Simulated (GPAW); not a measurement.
# Angle-resolved view of monolayer T-PtSe2, strain +5 %

Wanted: the bands by layer, the work function or ionisation potential, and valence spectra of monolayer T-PtSe2, strain +5 %. Spin–orbit coupling is left out of the bands unless a step names it.

Calculated with GPAW 26.7.0; DFT, PBEsol, PAW datasets of GPAW, plane waves, scalar-relativistic.

## Step 1: The structure

The cell holds 3 atoms: 2 Se and 1 Pt. Its edges and angles: a = 3.910 Å, b = 3.910 Å, c = 17.531 Å, α = 90.0°, β = 90.0°, γ = 120.0°. It derives from PtSe2. How the cell was made: sheets cut from a layered crystal; 1 sheet; biaxial strain (%): 5. Regions: L1, 1 atom (1 Se); L2, 1 atom (1 Pt); L3, 1 atom (1 Se). Vacuum lies along c.

Coordinates:

```xyz
3
Lattice="3.9102 0.0000 0.0000 -1.9551 3.3863 0.0000 0.0000 0.0000 17.5310" Properties=species:S:1:pos:R:3
Se    0.0000    2.2576   10.0310
Pt    0.0000    0.0000    8.7655
Se    1.9551    1.1288    7.5000
```

## Step 2: Relaxation

The cut or typed positions aren't at rest, and spectra shift with geometry, so the relaxation comes first.

File run.py:

```python
import json
import numpy as np
from ase import Atoms
from ase.parallel import paropen
from gpaw import GPAW, PW, FermiDirac, Mixer, MixerDif, setup_paths
from ase.constraints import FixAtoms
from ase.optimize import BFGS

setup_paths.insert(0, '.')
atoms = Atoms(['Se', 'Pt', 'Se'],
              cell=[[3.9102, 0.0, 0.0], [-1.9551, 3.386333, 0.0], [0.0, 0.0, 17.531]],
              scaled_positions=[[0.333333, 0.666667, 0.572186], [0.0, 0.0, 0.5], [0.666667, 0.333333, 0.427814]],
              pbc=(True, True, True))
params = dict(mode=PW(420),
              xc='PBEsol',
              kpts={'size': (6, 6, 1), 'gamma': True},
              occupations=FermiDirac(0.02),
              nbands=-8,
              maxiter=200,
              txt='gs.txt',
              mixer=Mixer(0.05, 8, 80))
atoms.calc = calc = GPAW(**params)
opt = BFGS(atoms, trajectory='relax.traj', logfile='relax.log')
done = opt.run(fmax=0.03, steps=45)
atoms.get_potential_energy()
ef = calc.get_fermi_level()
nk, ns = len(calc.get_ibz_k_points()), calc.get_number_of_spins()
out = dict(free=atoms.get_potential_energy(force_consistent=True), ef=ef, nel=calc.get_number_of_electrons(), cell=atoms.cell[:], frac=atoms.get_scaled_positions(wrap=False),
           eig=[[calc.get_eigenvalues(k, s) for k in range(nk)] for s in range(ns)], forces=atoms.get_forces(apply_constraint=False), done=bool(done))
out['v'] = calc.get_electrostatic_potential().mean(axis=(0, 1))
with paropen('out.json', 'w') as f:
    json.dump(out, f, default=lambda a: a.tolist())
```

Started as:

```console
gpaw-setup -f PBEsol Se > setup.log
gpaw-setup -f PBEsol Pt > setup.log
OMP_NUM_THREADS=1 mpirun -n 2 gpaw python run.py > run.log
```

Numbers of over 12 decimals in the logs are rounded to 6 here.

The log of the run:

```text
__  _  _
 | _ |_)|_||  |
 |__||  | ||/\| - 26.7.0

units:  Angstrom and eV
cores:  2
OpenMP: True

Versions:

Paths:
        _gpaw.cpython-312-x86_64-linux-gnu.so

Git-hashes:

OMP_NUM_THREADS: 1

Environment variables:
  GPAW_CPUPY:          False
  GPAW_DEBUG:          False
  GPAW_MPI_BACKEND:    cgpaw
  GPAW_MPI_OPTIONS:    None
  GPAW_NO_C_EXTENSION: False
  GPAW_NO_GPU_MPI:     False
  GPAW_TRACE:          False
  GPAW_USE_GPUS:       False

Input parameters:
  mode=PW(ecut=420.0),
  kpts=MonkhorstPack(size=(6, 6, 1), gamma=True),
  maxiter=200,
  mixer=Pulay(name='pulay', nmaxold=8, beta=0.05, weight=80, sigma=0.015, g_ss=None),
  nbands=-8,
  occupations=Occupations(name='fermi-dirac', width=0.02, fixmagmom=False),
  xc=XC(name='PBEsol')

Diagonalizing LCAO Hamiltonian
Converting LCAO to pw mode

         Se

       Pt
             Se

Atoms  # Å, Bohr magnetons
|   | symbol |         x |        y |         z |    initial magnetic moments |
|---|--------|-----------|----------|-----------|-----------------------------|
| 0 |     Se | -0.000002 | 2.257556 | 10.030993 | ( 0.0000,  0.0000,  0.0000) |
| 1 |     Pt |  0.000000 | 0.000000 |  8.765500 | ( 0.0000,  0.0000,  0.0000) |
| 2 |     Se |  1.955102 | 1.128777 |  7.500007 | ( 0.0000,  0.0000,  0.0000) |

Unit cell  # Å
| periodic |         x |        y |         z |   lengths |     angles |
|----------|-----------|----------|-----------|-----------|------------|
|      yes |  3.910200 | 0.000000 |  0.000000 |  3.910200 |  90.000000 |
|      yes | -1.955100 | 3.386333 |  0.000000 |  3.910200 |  90.000000 |
|      yes |  0.000000 | 0.000000 | 17.531000 | 17.531000 | 119.999997 |

Number of symmetries: 2
Symmetry operations  # r_c * U_cc + t_c -> r_c
|   | kind |            matrix            |
|---|------|------------------------------|
| 0 |  E   |  1, 0, 0,  0, 1, 0,  0, 0, 1 |
| 1 |  i   | -1, 0, 0,  0,-1, 0,  0, 0,-1 |

BZ-sampling:
  Number of BZ points: 36
  Number of IBZ points: 20

  Monkhorst-Pack size: [6, 6, 1]
  Monkhorst-Pack shift: [0.083333, 0.083333, 0.0]

K-points  # in reciprocal-cell coordinates
|     |                                coordinates |     weight |
|-----|--------------------------------------------|------------|
|   0 | (  0.00000000,   0.00000000,   0.00000000) | 0.02777778 |
|   1 | (  0.00000000,   0.16666667,   0.00000000) | 0.05555556 |
|   2 | (  0.00000000,   0.33333333,   0.00000000) | 0.05555556 |
|   3 | (  0.00000000,   0.50000000,   0.00000000) | 0.02777778 |
|   4 | (  0.16666667,  -0.33333333,   0.00000000) | 0.05555556 |
|   5 | (  0.16666667,  -0.16666667,   0.00000000) | 0.05555556 |
|   6 | (  0.16666667,   0.00000000,   0.00000000) | 0.05555556 |
|   7 | (  0.16666667,   0.16666667,   0.00000000) | 0.05555556 |
|   8 | (  0.16666667,   0.33333333,   0.00000000) | 0.05555556 |
|   9 | (  0.16666667,   0.50000000,   0.00000000) | 0.05555556 |
| ... |                                            |            |
|  19 | (  0.50000000,   0.50000000,   0.00000000) | 0.02777778 |

Plane wave coefficients: 4583
Cutoff: 420.0 eV

Spin-components: 1 (collinear spins)
Bands:           22
Projectors:      16
Spin-degeneracy: 2
Datatype:        complex128

  Storage: CPU
  Wave functions: 32_264_320 bytes (16_132_160 per core)
  Projectors: 33_730_880 bytes (16_865_440 per core)

Parallelization:
  kpt:    2
  domain: 1
  band:   1

Density:
  Valence electrons: 28.0
  Components: 1
  Grid points: [20 20 84]
  Charge: 0.0  # |e|

Potential:
  Grid points: [20 20 84]

species:
  Se:
    name:    Selenium
    Z:       34.0
    valence: 6
    core:    28
    charge:  0.0  # [|e|]
    compensation charges:
      type: gauss
      rc: 0.27  # [Å]
      lmax: 2
    cutoffs:
      filter: 1.77  # [Å]
      core: 2.67  # [Å]
    projectors
    | kind |    occ | energy [eV] | rcut [Å] |
    |------|--------|-------------|----------|
    |   4s |  2.000 |     -17.281 |    0.847 |
    |   4p |  4.000 |      -6.511 |    1.005 |
    |    s |        |       9.930 |    0.847 |
    |    p |        |      20.700 |    1.005 |
    |    d |        |       0.000 |    0.847 |

    Using partial waves for Se as LCAO basis

  Pt:
    name:    Platinum
    Z:       78.0
    valence: 16
    core:    62
    charge:  0.0  # [|e|]
    compensation charges:
      type: gauss
      rc: 0.41  # [Å]
      lmax: 2
    cutoffs:
      filter: 2.26  # [Å]
      core: 2.26  # [Å]
    projectors
    | kind |    occ | energy [eV] | rcut [Å] |
    |------|--------|-------------|----------|
    |   6s |  1.000 |      -5.666 |    1.307 |
    |   5p |  6.000 |     -56.073 |    1.371 |
    |   6p |  0.000 |      -0.783 |    1.371 |
    |   5d |  9.000 |      -6.179 |    1.307 |
    |    s |        |      21.545 |    1.307 |
    |    d |        |      21.032 |    1.307 |

    Using partial waves for Pt as LCAO basis

Reference energy: -632352.254211  # eV

eigensolver:
  PPCG
  Converge bands: occupied
  niter=2

density mixing:
  Pulay-Mixer
  Linear mixing parameters: 0.05
  Old densities: 8
  Fourier metric: weight=80, sigma=0.015

occupation numbers:
  Fermi-Dirac:
    width: 0.0200  # eV

poisson solver:
  ecut: 3360.0  # eV

xc functional:
  name: PBEsol with 2 nearest neighbor stencil

Initialization done in: 3.169 s

convergence criteria:
- Maximum [total energy] change in last 3 cyles: 0.0005 eV / valence electron
- Maximum integral of absolute [dens]ity change: 0.0001 electrons / valence electron
- Maximum integral of absolute [eigenst]ate change: 4e-08 eV^2 / valence electron
maximum number of iterations: 200

SCF iterations
|iter     |     time |      energy | eigst |  dens |
|---------|----------|-------------|-------|-------|
|iter:   1|          |  -16.727606 | +0.10 |       |
|iter:   2|          |  -16.345223 | -1.60 | -1.10 |
|iter:   3|          |  -15.847550 | -1.28 | -1.17 |
|iter:   4|          |  -15.769927 | -2.50 | -1.42 |
|iter:   5|          |  -15.744743 | -3.02 | -1.63 |
|iter:   6|          |  -15.736107 | -3.14 | -1.98 |
|iter:   7|          |  -15.735834c| -3.54 | -2.49 |
|iter:   8|          |  -15.735322c| -4.20 | -2.63 |
|iter:   9|          |  -15.735294c| -4.81 | -3.27 |
|iter:  10|          |  -15.735317c| -5.24 | -3.46 |
|iter:  11|          |  -15.735314c| -5.54 | -3.63 |
|iter:  12|          |  -15.735315c| -6.08 | -4.47c|
|iter:  13|          |  -15.735315c| -6.34 | -4.48c|
|iter:  14|          |  -15.735315c| -6.83 | -5.13c|
|iter:  15|          |  -15.735315c| -7.31 | -5.20c|
|iter:  16|          |  -15.735316c| -7.45c| -5.26c|

Converged in 16 steps
[...]
|iter:   6|          |  -15.754793c| -5.56 | -3.29 |
|iter:   7|          |  -15.754793c| -6.80 | -3.80 |
|iter:   8|          |  -15.754791c| -6.65 | -3.84 |
|iter:   9|          |  -15.754791c| -7.76c| -4.52c|

Converged in 9 steps
SCF loop duration: 16.559 s (1.840 s/step)
Energy contributions relative to reference atoms: (reference = -632352.254211)

Energy contributions:
  Kinetic:         -17.299483
  Coulomb:          11.902935
  Zero:             -0.607430
  External:          0.000000
  Xc:               -9.750813
  Entropy:          -0.000000
  Spinorbit:         0.000000
  ----------------------------
  Free energy:     -15.754791
  Extrapolated:    -15.754791

dipole moment: (-6.733569, -11.662885, -0.000182)  # |e|*Ang

Fermi level: -1.662
Eigenvalues  # (at kpt = [0.000, 0.000, 0.000])
| band index |      eig [eV] | occ [0-2] |
|------------|---------------|-----------|
[...]
|        ... |               |           |
[...]
Gap: 1.398 eV
Transition (v -> c):
  (s=0, k=4, n=13, [0.17, -0.33, 0.00]) -> (s=0, k=6, n=14, [0.17, 0.00, 0.00])
Direct/indirect transitions are different
Direct gap: 1.424 eV
Transition at: (s=0, k=7, n=13, [0.17, 0.17, 0.00])

Forces  # eV/Ang
|        x |        y |        z |
|----------|----------|----------|
|  0.00002 | -0.00004 | -0.74884 |  # Se   0
|  0.00000 |  0.00000 |  0.00000 |  # Pt   1
| -0.00002 |  0.00004 |  0.74884 |  # Se   2

Force computation time: 0.142  # s

         Se

       Pt    Se

Atoms  # Å, Bohr magnetons
|   | symbol |         x |         y |        z |    initial magnetic moments |
|---|--------|-----------|-----------|----------|-----------------------------|
| 0 |     Se | -0.000000 |  2.257551 | 9.931872 | ( 0.0000,  0.0000,  0.0000) |
| 1 |     Pt | -0.000000 | -0.000000 | 8.765500 | ( 0.0000,  0.0000,  0.0000) |
| 2 |     Se |  1.955100 |  1.128782 | 7.599128 | ( 0.0000,  0.0000,  0.0000) |

Unit cell  # Å
| periodic |         x |        y |         z |   lengths |     angles |
|----------|-----------|----------|-----------|-----------|------------|
|      yes |  3.910200 | 0.000000 |  0.000000 |  3.910200 |  90.000000 |
|      yes | -1.955100 | 3.386333 |  0.000000 |  3.910200 |  90.000000 |
|      yes |  0.000000 | 0.000000 | 17.531000 | 17.531000 | 119.999997 |

Initialization done in: 0.385 s

convergence criteria:
- Maximum [total energy] change in last 3 cyles: 0.0005 eV / valence electron
- Maximum integral of absolute [dens]ity change: 0.0001 electrons / valence electron
- Maximum integral of absolute [eigenst]ate change: 4e-08 eV^2 / valence electron
maximum number of iterations: 200

SCF iterations
|iter     |     time |      energy | eigst |  dens |
|---------|----------|-------------|-------|-------|
|iter:   1|          |  -15.926792 | -1.62 |       |
|iter:   2|          |  -15.899654 | -3.41 | -1.82 |
|iter:   3|          |  -15.837933 | -2.67 | -1.89 |
|iter:   4|          |  -15.815327 | -3.11 | -2.16 |
|iter:   5|          |  -15.814348 | -4.31 | -2.51 |
|iter:   6|          |  -15.811235c| -4.07 | -2.50 |
|iter:   7|          |  -15.811217c| -5.36 | -2.98 |
|iter:   8|          |  -15.811140c| -5.26 | -3.03 |
|iter:   9|          |  -15.811140c| -6.50 | -3.73 |
|iter:  10|          |  -15.811139c| -6.93 | -3.73 |
|iter:  11|          |  -15.811139c| -7.72c| -4.45c|

Converged in 11 steps
SCF loop duration: 15.857 s (1.442 s/step)
Energy contributions relative to reference atoms: (reference = -632352.254211)

Energy contributions:
  Kinetic:          -8.671911
  Coulomb:           4.724250
  Zero:             -0.617276
  External:          0.000000
  Xc:              -11.246202
  Entropy:          -0.000000
  Spinorbit:         0.000000
  ----------------------------
  Free energy:     -15.811139
  Extrapolated:    -15.811139

dipole moment: (-6.741528, -11.676671, -0.000078)  # |e|*Ang

Fermi level: -1.390
Eigenvalues  # (at kpt = [0.000, 0.000, 0.000])
| band index |      eig [eV] | occ [0-2] |
|------------|---------------|-----------|
[...]
|        ... |               |           |
[...]
Gap: 1.255 eV
Transition (v -> c):
  (s=0, k=4, n=13, [0.17, -0.33, 0.00]) -> (s=0, k=11, n=14, [0.33, -0.17, 0.00])
Direct/indirect transitions are different
Direct gap: 1.255 eV
Transition at: (s=0, k=11, n=13, [0.33, -0.17, 0.00])

Forces  # eV/Ang
|        x |        y |        z |
|----------|----------|----------|
|  0.00000 |  0.00002 |  0.11183 |  # Se   0
|  0.00000 |  0.00000 |  0.00000 |  # Pt   1
| -0.00000 | -0.00002 | -0.11183 |  # Se   2

Force computation time: 0.119  # s

         Se

       Pt    Se

Atoms  # Å, Bohr magnetons
|   | symbol |         x |        y |        z |    initial magnetic moments |
|---|--------|-----------|----------|----------|-----------------------------|
| 0 |     Se | -0.000000 | 2.257552 | 9.943166 | ( 0.0000,  0.0000,  0.0000) |
| 1 |     Pt | -0.000000 | 0.000000 | 8.765500 | ( 0.0000,  0.0000,  0.0000) |
| 2 |     Se |  1.955100 | 1.128781 | 7.587834 | ( 0.0000,  0.0000,  0.0000) |

Unit cell  # Å
| periodic |         x |        y |         z |   lengths |     angles |
|----------|-----------|----------|-----------|-----------|------------|
|      yes |  3.910200 | 0.000000 |  0.000000 |  3.910200 |  90.000000 |
|      yes | -1.955100 | 3.386333 |  0.000000 |  3.910200 |  90.000000 |
|      yes |  0.000000 | 0.000000 | 17.531000 | 17.531000 | 119.999997 |

Initialization done in: 0.354 s

convergence criteria:
- Maximum [total energy] change in last 3 cyles: 0.0005 eV / valence electron
- Maximum integral of absolute [dens]ity change: 0.0001 electrons / valence electron
- Maximum integral of absolute [eigenst]ate change: 4e-08 eV^2 / valence electron
maximum number of iterations: 200

SCF iterations
|iter     |     time |      energy | eigst |  dens |
|---------|----------|-------------|-------|-------|
|iter:   1|          |  -15.814152c| -3.39 |       |
|iter:   2|          |  -15.813728c| -5.18 | -2.71 |
|iter:   3|          |  -15.812746c| -4.51 | -2.79 |
|iter:   4|          |  -15.812386c| -4.91 | -3.05 |
|iter:   5|          |  -15.812361c| -5.66 | -3.44 |
|iter:   6|          |  -15.812311c| -5.68 | -3.36 |
|iter:   7|          |  -15.812311c| -7.00 | -3.90 |
|iter:   8|          |  -15.812309c| -6.94 | -3.95 |
|iter:   9|          |  -15.812309c| -7.90c| -4.61c|

Converged in 9 steps
SCF loop duration: 11.516 s (1.280 s/step)
Energy contributions relative to reference atoms: (reference = -632352.254211)

Energy contributions:
  Kinetic:          -9.896566
  Coulomb:           5.744076
  Zero:             -0.615675
  External:          0.000000
  Xc:              -11.044144
  Entropy:          -0.000000
  Spinorbit:         0.000000
  ----------------------------
  Free energy:     -15.812309
  Extrapolated:    -15.812309

dipole moment: (-6.740558, -11.674990, 0.000393)  # |e|*Ang

Fermi level: -1.530
Eigenvalues  # (at kpt = [0.000, 0.000, 0.000])
| band index |      eig [eV] | occ [0-2] |
|------------|---------------|-----------|
[...]
|        ... |               |           |
[...]
|         14 |         0.304 |     0.000 |
|         15 |         0.304 |     0.000 |
|         16 |         1.940 |     0.000 |
|         17 |         2.781 |     0.000 |
|         18 |         3.260 |     0.000 |
|         19 |         3.264 |     0.000 |
|         20 |         4.477 |     0.000 |
|         21 |         5.208 |     0.000 |

Gap: 1.281 eV
Transition (v -> c):
  (s=0, k=4, n=13, [0.17, -0.33, 0.00]) -> (s=0, k=11, n=14, [0.33, -0.17, 0.00])
Direct/indirect transitions are different
Direct gap: 1.281 eV
Transition at: (s=0, k=11, n=13, [0.33, -0.17, 0.00])

Forces  # eV/Ang
|        x |        y |        z |
|----------|----------|----------|
|  0.00000 |  0.00001 | -0.00131 |  # Se   0
|  0.00000 |  0.00000 |  0.00000 |  # Pt   1
| -0.00000 | -0.00001 |  0.00131 |  # Se   2

Force computation time: 0.134  # s
```

It took 75 s on 2 MPI ranks of Intel Xeon at 2.80GHz (Skylake/Cascade Lake), shared host; 2.4 min of CPU time.

Step by step:

```csv
step,energy less that of the first step (eV),largest force (eV/Å)
1,0.0000,0.8539
2,-0.0195,0.7488
3,-0.0758,0.1118
4,-0.0770,0.0013
```

The atoms that moved most (Å):

```csv
atom,dx,dy,dz,length
Se1,0.000,0.000,-0.088,0.088
Se3,0.000,0.000,0.088,0.088
```

Final coordinates:

```cif
data_structure
_symmetry_space_group_name_H-M 'P 1'
_symmetry_Int_Tables_number 1
_cell_length_a 3.9102
_cell_length_b 3.9102
_cell_length_c 17.5310
_cell_angle_alpha 90.000
_cell_angle_beta 90.000
_cell_angle_gamma 120.000
_cell_volume 232.13
loop_
_atom_site_label
_atom_site_type_symbol
_atom_site_fract_x
_atom_site_fract_y
_atom_site_fract_z
_atom_site_occupancy
Se1 Se 0.33333 0.66667 0.56718 1
Pt2 Pt 0.00000 0.00000 0.50000 1
Se3 Se 0.66667 0.33333 0.43282 1
```

This step gave:

```
free energy                                                         : -15.81 eV
Fermi energy                                                        : -1.530 eV
gap on the k-mesh                                                   : 1.281 eV
ionisation potential, upper face                                    : 5.616 eV
upper vacuum level less the lowest empty level (Kohn–Sham affinity) : 4.335 eV
ionisation potential, lower face                                    : 5.616 eV
```

The relaxation ends 26 meV an atom lower, with a reported largest force of 0.0013 eV/Å.

(Continued in part 2 of 3.)

[Logs are printed without paths, hosts, clocks, repeated set-up lines and the standing remarks that a program may print on its own settings, such as how far it seeks lower states.]

[Hosts, paths, dates, database ids (printed as entryN), source tags and the programs' standing remarks are cut or masked in the printed files.]

[Maps of the electrostatic potential energy from the unnamed code leave out the sawtooth potential of an applied field or a dipole correction, so their vacuum need not be flat; work functions include it.]
